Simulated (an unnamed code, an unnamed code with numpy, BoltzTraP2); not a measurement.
# Calculated records

## ZnSe (Stilleite): polar coupling, polarons and model mobilities

It takes space group F-43m (No. 216, cubic). The conventional cell has a = 5.668 Å, b = 5.668 Å, c = 5.668 Å, α = 90.00°, β = 90.00°, γ = 90.00°. Nearest to Zn lie 4 Se at 2.45 Å. Nearest to Se lie 4 Zn at 2.45 Å. Farther neighbours and most contacts between anions are not listed.

```yaml
method: DFT LDA, scalar-relativistic, plane waves, PAW
program: the unnamed code and the unnamed code with numpy post-processing
settings_of_one_run: cutoff 420 eV, 8×8×8 k-mesh, fixed occupations
cost: 3 runs, 20 s in all on 4 threads of Arm Neoverse V2, shared host (the runs of this entry)
notes: The program’s warnings: field response mesh resolution. The continuum model cannot tell whether a carrier traps itself on a few atoms, as holes do in many halides and oxides. Two models stand side by side: the polaron model dresses the carrier and counts polar modes alone, while the relaxation-time model keeps the bare mass and adds acoustic and impurity scattering, so their mobilities need not agree. Hellwarth’s formula also reads low where kT is well under the phonon energy, by about 3kT/2ħω. These are closed-form models on parabolic, isotropic bands, good for trends. They leave out intervalley, optical deformation and piezoelectric scattering, so where polar coupling is weak the mobilities can be several times too high, for holes up to ten times. Semilocal functionals usually give gaps that are too small, and light masses that are too light along with them. Spin–orbit coupling is left out, which can shift and split bands of the heavier elements. The cell is held at the given size, where this functional leaves a pressure of -3.4 GPa; gaps, masses and elastic constants belong to that cell.
electron_polaron: α = 0.232, binding 6.85 meV, Hellwarth mobility (polar modes) 1950 cm²/Vs at 300 K
hole_polaron: α = 0.778, binding 23.2 meV, Hellwarth mobility (polar modes) 64.9 cm²/Vs at 300 K
electron_mobility_model_300_k_1e17_cm_minus3: 1750 cm²/Vs
hole_mobility_model_300_k_1e17_cm_minus3: 67.6 cm²/Vs
electron_hydrogenic_level: 8.9 meV, effective-mass donor or acceptor, conductivity mass and static constant
electron_bohr_radius: 73.9 Å
hole_hydrogenic_level: 72.3 meV, effective-mass donor or acceptor, conductivity mass and static constant
hole_bohr_radius: 9.09 Å
froehlich_estimate_of_the_gap_shift: -29.6 meV, zero-point, weak-coupling estimate
wannier_exciton_binding: 16, 7.92 meV, with eps_inf and with eps_static
```

The relaxation-time mobilities include in-scattering, computed again from the inputs after a first pass without it. Both carriers couple weakly to the polar modes (α under 1), and a band picture holds.

[Launcher and loader lines and one remark on files are left out of these logs.]

[Logs are printed without paths, hosts, clocks, repeated set-up lines and the standing remarks that a program may print on its own settings, such as how far it seeks lower states.]

[Hosts, paths, dates, database ids (printed as entryN), source tags and the programs' standing remarks are cut or masked in the printed files.]
